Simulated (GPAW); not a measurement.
Consider KClO3 (R3m).

```cif
data_structure
_symmetry_space_group_name_H-M 'P 1'
_symmetry_Int_Tables_number 1
_cell_length_a 4.5296
_cell_length_b 4.5296
_cell_length_c 4.5296
_cell_angle_alpha 80.015
_cell_angle_beta 80.015
_cell_angle_gamma 80.015
_cell_volume 89.15
loop_
_atom_site_label
_atom_site_type_symbol
_atom_site_fract_x
_atom_site_fract_y
_atom_site_fract_z
_atom_site_occupancy
K1 K 0.98146 0.98146 0.98146 1
Cl2 Cl 0.48914 0.48914 0.48914 1
O3 O 0.41275 0.41275 0.82886 1
O4 O 0.41275 0.82886 0.41275 1
O5 O 0.82886 0.41275 0.41275 1
```

Absorber: atom 2, with 3 O at 1.51 Å (pyramidal, site symmetry 3m). Method: GPAW, LDA, full core hole (charged cell), 20-atom cell with 7.4 Å between holes, 3×3×3 k points, dipole transitions, Gaussian full width 0.9 eV up to 4 eV, rising linearly to 3.5 eV at 25 eV.

Q: What does the Cl K edge look like?

Main maxima up to 24 eV above the zero (height): 0.1 eV (12.20) and 12.2 eV (1.71). A K edge sees empty p states on the absorber. The total-energy difference plus the lowest empty eigenvalue puts the zero at 2832.70 eV. One term is added: -17.80 eV, since the hole is spin-paired here and a spin-polarised one costs that much less in the free atom (computed apart). The photon energy is then 2814.90 eV. The functional and the charged cell's background leave an error in such absolute values: in the free atom LDA prices this hole 9.7 eV below PBE (computed apart), and PBE is itself good to a few eV.

The Cl K spectrum (energy from the lowest empty level; intensity scaled to a mean of 1 over the first 20 eV; polarised curves are means over the symmetry-equivalent atoms):

| E (eV) | isotropic | ε ⊥ c | ε ∥ c |
| --- | --- | --- | --- |
| -2.00 | 0.00 | 0.00 | 0.00 |
| -1.25 | 0.04 | 0.06 | 0.00 |
| -0.50 | 4.07 | 6.07 | 0.07 |
| 0.25 | 11.48 | 14.83 | 4.78 |
| 1.00 | 3.06 | 0.80 | 7.59 |
| 1.75 | 0.09 | 0.00 | 0.27 |
| 2.50 | 0.00 | 0.00 | 0.00 |
| 3.25 | 0.09 | 0.04 | 0.17 |
| 4.00 | 0.31 | 0.24 | 0.45 |
| 4.75 | 0.25 | 0.29 | 0.16 |
| 5.50 | 0.23 | 0.27 | 0.17 |
| 6.25 | 0.31 | 0.32 | 0.28 |
| 7.00 | 0.48 | 0.58 | 0.28 |
| 7.75 | 0.49 | 0.63 | 0.21 |
| 8.50 | 0.35 | 0.43 | 0.18 |
| 9.25 | 0.40 | 0.49 | 0.21 |
| 10.00 | 0.55 | 0.66 | 0.33 |
| 10.75 | 0.88 | 1.05 | 0.55 |
| 11.50 | 1.45 | 1.71 | 0.92 |
| 12.25 | 1.70 | 1.89 | 1.34 |
| 13.00 | 1.43 | 1.47 | 1.36 |
| 13.75 | 1.08 | 1.13 | 0.98 |
| 14.50 | 0.85 | 0.95 | 0.64 |
| 15.25 | 0.74 | 0.85 | 0.52 |
| 16.00 | 0.70 | 0.81 | 0.48 |
| 16.75 | 0.67 | 0.80 | 0.42 |
| 17.50 | 0.63 | 0.77 | 0.35 |
| 18.25 | 0.60 | 0.73 | 0.33 |
| 19.00 | 0.56 | 0.66 | 0.37 |
| 19.75 | 0.52 | 0.56 | 0.45 |
| 20.50 | 0.48 | 0.45 | 0.52 |
| 21.25 | 0.43 | 0.36 | 0.56 |
| 22.00 | 0.39 | 0.30 | 0.58 |
| 22.75 | 0.38 | 0.27 | 0.60 |
| 23.50 | 0.38 | 0.26 | 0.61 |
| 24.25 | 0.39 | 0.27 | 0.62 |
| 25.00 | 0.40 | 0.29 | 0.63 |
| 25.75 | 0.42 | 0.32 | 0.63 |
| 26.50 | 0.44 | 0.34 | 0.64 |
| 27.25 | 0.46 | 0.37 | 0.65 |
| 28.00 | 0.48 | 0.38 | 0.66 |
| 28.75 | 0.48 | 0.39 | 0.66 |
| 29.50 | 0.49 | 0.40 | 0.65 |
| 30.25 | 0.49 | 0.41 | 0.66 |
| 31.00 | 0.50 | 0.41 | 0.68 |
| 31.75 | 0.51 | 0.40 | 0.71 |

The mesh is coarse (0.31 Å⁻¹ between points), so small maxima may be mesh ripples. The structure is a computed Materials Project entry and may be a hypothetical form.

Wall times in the study that this comes from, which may hold more runs than are used here (GPAW, LDA, KClO3), all on 4 MPI ranks of Arm Neoverse V2, shared host:

| run | atoms | k-mesh | cutoff | spectrum's k-mesh | empty bands | core hole | wall time |
| --- | --- | --- | --- | --- | --- | --- | --- |
| SCF | 5 | 6×6×6 | 500 eV | – | – | – | 13 s |
| core-level spectrum | 5 | 6×6×6 | 500 eV | 5×5×5 | 56 | – | 34 s |
| SCF | 20 | 3×3×3 | 500 eV | – | – | – | 50 s |
| core-level spectrum | 20 | 3×3×3 | 500 eV | 3×3×3 | 214 | FCH | 5.3 min |
| SCF (altered settings) | 20 | 3×3×3 | 120 eV | – | – | – | 12 s |
| core-level spectrum (altered settings) | 20 | 3×3×3 | 120 eV | 2×2×2 | 214 | FCH | 45 s |

[Banner, clock and machine lines of the logs are left out without a mark of their own.]

[Logs are printed without paths, hosts, clocks, repeated set-up lines and the standing remarks that a program may print on its own settings, such as how far it seeks lower states.]

[Hosts, paths, dates, database ids (printed as entryN), source tags and the programs' standing remarks are cut or masked in the printed files.]

[Lists of maxima count a maximum above −3 eV only where it reaches 4 % of the highest in the window and stands out from its surroundings by 2 % of it (1.5 % where it reaches 55 %); shoulders and weaker maxima are passed over, and of the rest the first, up to two pre-edge ones and the few strongest are named.]
